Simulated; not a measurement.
# In2Pt (Damiaoite, Fm-3m): from the cell to its phonons, part 2 of 3

Aim: the vibrations of In2Pt (Damiaoite, Fm-3m), their spectra, and whether the structure is stable.

DFT PBEsol, scalar-relativistic, plane waves, PAW; PAW set soft_1.

So far. Step 3 (Relaxing to small forces for the phonons): The forces vanish by symmetry and the pressure is 0.000 GPa, within the tolerances set. The cell now holds 21.55 Å³/atom. The relaxed cell has a = 6.371 Å (conventional setting).

**4. Linear response at the zone centre**

The zone centre comes first: it holds the modes that light can see, as far as symmetry allows. No field response is asked, since the mesh shows no gap.

Contents of input.yaml:

```yaml
crystal:
  lattice:
    - [0.0, 3.1857397989, 3.1857397989]
    - [3.1857397989, 0.0, 3.1857397989]
    - [3.1857397989, 3.1857397989, 0.0]
  atoms:
    - { symbol: In, position: [0.25, 0.25, 0.25] }
    - { symbol: In, position: [0.75, 0.75, 0.75] }
    - { symbol: Pt, position: [0.0, 0.0, 0.0] }
kpoints:
  mp_grid: { grid: [12, 12, 12] }
hamiltonian:
  xc: pbesol
  pseudopotentials: { kind: paw, paw: { folder: soft_1 }, xc_functional: pbe }
scf:
  occupations: { method: methfessel_paxton, width: 0.2 }
output:
  eigenvalues: true
phonons:
  method: dfpt
```

Launch:

```bash
> dft run input.yaml --threads 4 --pin off --max-ram 10240MiB --backend cpu --events-out ev --progress --plain --runs-dir out
```

Numbers of over 12 decimals in the logs are rounded to 6 here.

What it wrote:

```text
zone centre: on kpoints.mp_grid the ground state, and the responses unless they are solved on pairs of k-points, stand on 163 of the mesh's 1728 k-points, reduced under 8 symmetry operations, with k and −k counted as one. Each operation leaves every solved displacement unchanged or reverses it
[...]
Crystal: 3 atoms, lattice volume = 64.664 Å³
Basis set: ecut = 420 eV, 1243 PW (Γ), exchange–correlation on 64×64×64 points (8 copies of the dense FFT grid, shifted against one another)
Bands: 27, of which v1, the nominal top of the filled ones, is band 22 counted from 1 (21 counted from 0)
Symmetry: 48 space group operations
k-points: 163 of 1728 (irreducible under 8 space group operations, time reversal used)
[...]
SCF iter   1: F=—  HF=-23439.454134 eV  |F-HF|=—  |Δ(HF+E_count)|=         —  Δρ=9.75e-2  dr2=8.62e0  ethr=3.10e-3  ⟨swp⟩=5.4  Hψ=17222  notcnv=0
[...]
SCF iter  11: F=-23437.773873 eV  HF=-23437.773873 eV  |F-HF|=3.64e-12  |Δ(HF+E_count)|=    0.00e0  S|Δr|=    0.00e0  Δρ=5.00e-8  dr2=1.15e-12  ethr=1.00e-12  ⟨swp⟩=7.4  Hψ=19560  notcnv=0
SCF 1 converged in 11 iterations: F = -23437.773873 eV  dr2 = 1.15e-12
[...]
DFPT response loops at Γ: preconditioner auto → Kerker (q_TF=auto, 2.559 Å⁻¹) (partly filled bands, converged f_vac=0.035); β = 1.00, the filter's whole step (`scf.mixing.beta` (0.50) is not read by the response loops under this deck's `scf.mixing.preconditioner`; to damp them name `kerker` or `kerker_dos`, under which they read `scf.mixing.beta`, and type it under 1.00, their step now; both keys bind the ground state too); Broyden in place of MSR1
SCF converged after 11 iterations
[...]
Free energy (F): -23437.773873 eV
[...]
Internal energy: -23437.773531 eV  (E = F + TS)
E sigma→0 (E₀):  -23437.773787 eV
Entropy (-TS):   -0.000342 eV (-0.114 meV/atom)
Fermi energy:    13.474292 eV
[...]
--- Band table (eV; the first three rows and the last of 163) ---
  k-point 0: bands = [... 18 lower, 10.6047, 10.6047, 14.4451, 17.8780, 17.8780, 17.8780, 18.1869, 18.1869, ... 1 higher]
  k-point 1: bands = [... 18 lower, 10.5867, 10.5867, 14.4715, 16.4891, 17.3018, 17.3018, 18.6272, 18.6314, ... 1 higher]
  k-point 2: bands = [... 18 lower, 10.5447, 10.5447, 13.9682, 15.6649, 16.6090, 16.6090, 18.4709, 18.7321, ... 1 higher]
  k-point 162: bands = [... 18 lower, 10.3989, 10.6815, 10.9319, 10.9319, 12.4093, 18.1949, 18.1949, 19.6812, ... 1 higher]
--- Phonons (Γ-DFPT): 2 representative perturbations + reference, on 163 of 1728 k-points (Σ response iterations 6) ---
  k mesh reduced under 8 symmetry operations, with k and −k counted as one. Each operation leaves every solved displacement unchanged or reverses it
  ASR residual: 3.668e-5 → 0.000e0 eV/Å²; symmetrization residual: 2.473e-5 eV/Å²
  ASR residual per site (eV/Å²): 2.22e-5 2.22e-5 3.67e-5
  Γ frequencies (cm⁻¹): 0.00 0.00 0.00 137.20 137.20 137.20 139.44 139.44 139.44
  non-analytic LO–TO correction: not included (Born effective charges unavailable; polar crystals: no LO–TO splitting at Γ)
```

Elapsed: 22 s, on 4 threads of Arm Neoverse V1, shared host; peak memory 1.1 GiB; 85 s of CPU time.

In the SCF lines HF is the Harris–Foulkes energy and dr2 the Hartree energy of the density residual, in eV; the loop may stop once dr2 is under the threshold and the program's other checks hold. Hψ counts applications of the Hamiltonian.

Numbers from this step:

- sum-rule residual before enforcement: 3.67e-5 eV/Å²
- point group: m-3m
- highest optical mode at the zone centre (no LO-TO term): 139.4 cm⁻¹
- lowest optical zone-centre mode: 137.2 cm⁻¹

Patterns of degenerate modes are one choice out of their space. Modes at Γ, with each element's share of the kinetic energy:

```
mode  frequency (cm⁻¹)  symmetry  In %  Pt %
   1               0.0  acoustic    54    46
   2               0.0  acoustic    54    46
   3               0.0  acoustic    54    46
   4             137.2       T2g   100     0
   5             137.2       T2g   100     0
   6             137.2       T2g   100     0
   7             139.4       T1u    46    54
   8             139.4       T1u    46    54
   9             139.4       T1u    46    54
```

Displacements in mode 6 (137.2 cm⁻¹), the largest set to 1:
```
In1 -0.28 -0.10 -1.00
In2  0.28  0.10  1.00
Pt3  0.00  0.00  0.00
```

Displacements in mode 7 (139.4 cm⁻¹), the largest set to 1:
```
In1 -0.05 -0.85 -0.30
In2 -0.05 -0.85 -0.30
Pt3  0.06  1.00  0.36
```

Before it was imposed, the acoustic sum rule was missed by 3.7e-5 eV/Å². Small misses are needed for a sound result but don't prove that mesh and cutoff are converged. The lowest optical mode is real, 137 cm⁻¹.

**5. Response at finite wavevector**

Stability and thermal properties need the whole zone. Linear response on a 4×4×4 q mesh gives force constants as far as a supercell of that size would.

input.yaml: that of step 4 with these lines changed.

```diff
@@ -20 +20,8 @@
   method: dfpt
+  qmesh: [4, 4, 4]
+  temperatures: { t_max: 1000, t_step: 50 }
+  qpath:
+    path:
+      - [[0.0, 0.0, 0.0], [0.5, 0.0, 0.5], [0.625, 0.25, 0.625]]
+      - [[0.375, 0.375, 0.75], [0.0, 0.0, 0.0], [0.5, 0.5, 0.5], [0.5, 0.25, 0.75], [0.5, 0.0, 0.5]]
+    npoints: 10
```

What it wrote:

```text
Warning: phonons: the dynamical matrix that this run interpolates holds no multipole term above the dipole-dipole one, and a site of this crystal is no centre of inversion, so its interpolated transverse optical and acoustic branches and sound speeds can stay off near Gamma, and the density of states and the thermodynamics with them. What a run solves at a wave vector of phonons.qpoints, Gamma apart, where the deck admits one, is free of this, and under fd what a larger phonons.supercell samples
[...]
Crystal: 3 atoms, lattice volume = 64.664 Å³
Basis set: ecut = 420 eV, 1243 PW (Γ), exchange–correlation on 64×64×64 points (8 copies of the dense FFT grid, shifted against one another)
Bands: 27, of which v1, the nominal top of the filled ones, is band 22 counted from 1 (21 counted from 0)
Symmetry: 48 space group operations
k-points: 72 of 1728
[...]
SCF iter   1: F=—  HF=-23439.454199 eV  |F-HF|=—  |Δ(HF+E_count)|=         —  Δρ=9.75e-2  dr2=8.62e0  ethr=3.10e-3  ⟨swp⟩=5.4  Hψ=7599  notcnv=0
[...]
SCF iter  11: F=-23437.773873 eV  HF=-23437.773873 eV  |F-HF|=7.28e-12  |Δ(HF+E_count)|=  1.09e-11  S|Δr|=    0.00e0  Δρ=4.94e-8  dr2=1.12e-12  ethr=1.00e-12  ⟨swp⟩=7.6  Hψ=8676  notcnv=0
SCF 1 converged in 11 iterations: F = -23437.773873 eV  dr2 = 1.12e-12
[...]
SCF iter   4: F=-23437.773873 eV  HF=-23437.773873 eV  |F-HF|=3.64e-12  |Δ(HF+E_count)|=    0.00e0  S|Δr|=    0.00e0  Δρ=1.05e-7  dr2=6.07e-12  ethr=1.00e-12  ⟨swp⟩=2.5  Hψ=3324  notcnv=0
SCF 2 converged in 4 iterations: F = -23437.773873 eV  dr2 = 6.07e-12
phonons: the bands overlap, so this run is a metal and interpolates without the dipole-dipole term. If the crystal is really an insulator or semiconductor, its LO-TO splitting is missing
NSCF: frozen V_eff on 72 k-points
[...]
DFPT response loops at q = (0, 0, 0) (fractional): preconditioner auto → Kerker (q_TF=auto, 2.559 Å⁻¹) (partly filled bands, converged f_vac=0.035); β = 1.00, the filter's whole step (`scf.mixing.beta` (0.50) is not read by the response loops under this deck's `scf.mixing.preconditioner`; to damp them name `kerker` or `kerker_dos`, under which they read `scf.mixing.beta`, and type it under 1.00, their step now; both keys bind the ground state too); Broyden in place of MSR1
[...]
SCF converged after 11 iterations
[...]
Free energy (F): -23437.773873 eV
[...]
Internal energy: -23437.773531 eV  (E = F + TS)
E sigma→0 (E₀):  -23437.773787 eV
Entropy (-TS):   -0.000342 eV (-0.114 meV/atom)
Fermi energy:    13.474292 eV
[...]
--- Band table (eV; the first three rows and the last of 72) ---
  k-point 0: bands = [... 18 lower, 10.6047, 10.6047, 14.4451, 17.8780, 17.8780, 17.8780, 18.1869, 18.1869, ... 1 higher]
  k-point 1: bands = [... 18 lower, 10.5867, 10.5867, 14.4715, 16.4891, 17.3018, 17.3018, 18.6272, 18.6314, ... 1 higher]
  k-point 2: bands = [... 18 lower, 10.5447, 10.5447, 13.9682, 15.6649, 16.6090, 16.6090, 18.4709, 18.7321, ... 1 higher]
  k-point 71: bands = [... 18 lower, 10.3989, 10.6815, 10.9319, 10.9319, 12.4093, 18.1949, 18.1949, 19.6812, ... 1 higher]
--- Phonons (Γ-DFPT): 2 representative perturbations + reference (Σ response iterations 6) ---
  ASR residual: 3.664e-5 → 0.000e0 eV/Å²; symmetrization residual: 2.499e-5 eV/Å²
  ASR residual per site (eV/Å²): 2.22e-5 2.22e-5 3.66e-5
  Γ frequencies (cm⁻¹): 0.00 0.00 0.00 137.20 137.20 137.20 139.44 139.44 139.44
--- Phonons (arbitrary-q DFPT): 8 irreducible q on the 4×4×4 mesh ---
  q = [0.0000, 0.0000, 0.0000] (star 1, of the zone-centre solve; hermiticity 6.63e-6, symmetrization 1.36e-12): -0.00 -0.00 -0.00 137.20 137.20 137.20 139.44 139.44 139.44
  q = [0.0000, 0.0000, 0.2500] (star 8, 2 solved perturbations on 936 of 1728 k-point pairs; hermiticity 1.97e-6, symmetrization 1.01e-12): 33.99 33.99 74.59 117.20 125.61 125.61 146.60 146.60 149.60
[...]
q = [0.0000, 0.2500, 0.2500] (star 6, 4 solved perturbations in 1608 linear systems a pass and spin channel, the states on 510 of 1728 k-point pairs; hermiticity 6.21e-6, symmetrization 3.16e-13): 44.03 44.03 82.71 110.84 114.95 114.95 144.67 157.74 157.74
[...]
sum rule: each row above includes the acoustic sum rule's correction from the zone centre's row sums; it moved no ω² by more than (0.23 cm⁻¹)²
  mesh force constants: q→R imaginary residual 3.98e-18; ASR residual 3.664e-5 → 0.000e0 eV/Å²; symmetrization residual 3.553e-15 eV/Å²
  interpolated dispersion: 62 rows × 9 modes
  density of states and harmonic sums: on the 20×20×20 q-mesh, interpolated from the force constants of a 4×4×4 supercell (no non-analytic term)
  largest difference from the sums on the solved wave vectors: F 1.55e-2 eV, S 1.95e-5 and C_V 4.01e-6 eV/K
  zero-point energy: 0.062026 eV/cell   skipped modes (ω ≤ 0): 3   left out of the sums: 4.17e-5 of the cell's modes: C_V's classical limit lies that fraction below 3 k_B per atom; for a crystal, a wire or a layer, F and S can be off by more, and a phonons.interpolated_qmesh denser along its periods is the remedy for the sampling
```

The job ended after 12 min (4 threads; peak memory 5.7 GiB; 49 min of CPU time).

Numbers from this step:

| Quantity | Value |
| --- | --- |
| sum-rule residual before enforcement | 3.66e-5 eV/Å² |
| lowest frequency on the path | 0 cm⁻¹ |
| highest frequency on the path or at a solved wavevector | 168.7 cm⁻¹ |
| mean frequency | 111.2 cm⁻¹ |
| Debye temperature (second moment) | 219 K |
| logarithmic mean frequency | 102.9 cm⁻¹ |
| lowest mode on the q mesh (acoustic modes at Γ apart) | 33.99 cm⁻¹ |
| zero-point energy per atom | 20.68 meV |
| heat capacity at 300 K | 24.30 J/(mol atoms K) |
| vibrational entropy at 300 K | 42.90 J/(mol atoms K) |

Frequencies (cm⁻¹) solved at each irreducible wavevector; negative means imaginary. Frequencies by wavevector, by row:

```
q in reciprocal lattice units  star  mode 1  mode 2  mode 3  mode 4  mode 5  mode 6  mode 7  mode 8  mode 9
                        0 0 0     1       0       0       0   137.2   137.2   137.2   139.4   139.4   139.4
                     0 0 0.25     8      34      34    74.6   117.2   125.6   125.6   146.6   146.6   149.6
                     0 0 -0.5     4    49.8    49.8   101.2     121     121   127.7   138.7   149.2   149.2
                  0 0.25 0.25     6      44      44    82.7   110.8     115     115   144.7   157.7   157.7
                  0 0.25 -0.5    24    60.8    62.4    93.4    99.1   106.3   122.9   151.9   158.5   159.1
                 0 0.25 -0.25    12    49.2    60.4    92.6    99.9     118     133   143.4   151.1   159.9
                  0 -0.5 -0.5     3    74.8    74.8      89    92.5    92.5     114   158.9   165.4   165.4
              0.25 -0.5 -0.25     6    63.6      84      84    90.1    91.9   141.9   141.9   159.8   168.7
```

Interpolated from a 4×4×4 q mesh. The phonon branches at the labelled points (cm⁻¹):

```
    point  branch 1  branch 2  branch 3  branch 4  branch 5  branch 6  branch 7  branch 8  branch 9
        Γ         0         0         0       137       137       137       139       139       139
  halfway        44        44        83       111       115       115       145       158       158
        X        75        75        89        92        92       114       159       165       165
  halfway        73        74        89        91        94       117       158       164       165
        U        68        77        84        91       101       126       154       160       164
jump to K        68        77        84        91       101       126       154       160       164
  halfway        39        46        86       108       124       124       146       148       156
        Γ         0         0         0       137       137       137       139       139       139
  halfway        34        34        75       117       126       126       147       147       150
        L        50        50       101       121       121       128       139       149       149
  halfway        57        65        93       101       108       136       143       155       160
        W        64        84        84        90        92       142       142       160       169
  halfway        69        77        89        92        92       122       159       159       167
        X        75        75        89        92        92       114       159       165       165
```

The phonon branches as a text plot (rows in cm⁻¹):

```
    165 |        ************                          **********
    158 |    **** ***************                    ************
    151 |   *   **        ** *******      ************      *
    144 | ******            **********  ********   *********
    137 |***                ***     *****       ***  ****  *
    130 | **               *   * *****  ****     ****       *
    123 |   ***         ***    *****      * *******          *
    116 |    ***    ****     **  *         ****   ***         ***
    109 |      ** **       **   *                   ***
    102 |       ****     **  ***                ****  ***
     95 |       *********  *****              **    *************
     88 |           ******* *   *            *         **********
     81 |      *          **                             *****
     74 |           ******  *    *          *           *     ***
     67 |    **   **     **                           ** *****
     60 |        *         ****   **       *         ****
     53 |   *   *            ***                 *****
     46 |      *               **         *   ***
     39 |  * **                 **  *        *
     32 |                        *       *  *
     25 |   *                     **      **
     18 | **                        **  **
     11 | *                          *  *
      4 |*                            **
         Γ           X  U|K            Γ         L        W     X
```

Tetrahedra on a 20×20×20 mesh, mean over bins of 2 cm-1. Interpolated from a 4×4×4 q mesh. Phonon density of states against wavenumber; read off at these points:

wavenumber (cm⁻¹), phonon density of states (1/cm⁻¹/cell) and a bar:
```
      5.0      0.000 
     10.0      0.001 
     15.0      0.002 
     20.0      0.004 #
     25.0      0.007 #
     30.0      0.011 ##
     35.0      0.016 ###
     40.0      0.024 #####
     45.0      0.034 #######
     50.0      0.057 ###########
     55.0      0.063 ############
     60.0      0.064 #############
     63.0      0.065 #############
     65.0      0.053 ###########
     70.0      0.040 ########
     75.0      0.036 #######
     80.0      0.015 ###
     85.0      0.026 #####
     90.0      0.094 ###################
     95.0      0.150 ##############################
    100.0      0.072 ##############
    105.0      0.059 ############
    110.0      0.064 #############
    115.0      0.076 ###############
    120.0      0.077 ###############
    123.0      0.090 ##################
    125.0      0.081 ################
    130.0      0.051 ##########
    135.0      0.034 #######
    140.0      0.023 ####
    145.0      0.096 ###################
    149.0      0.150 ##############################
    150.0      0.148 ##############################
    155.0      0.143 #############################
    160.0      0.117 #######################
    165.0      0.075 ###############
```

(Part 2 of 3 ends here.)

[Logs are printed without paths, hosts, clocks, repeated set-up lines and the standing remarks that a program may print on its own settings, such as how far it seeks lower states.]

[Hosts, paths, dates, database ids (printed as entryN), source tags and the programs' standing remarks are cut or masked in the printed files.]
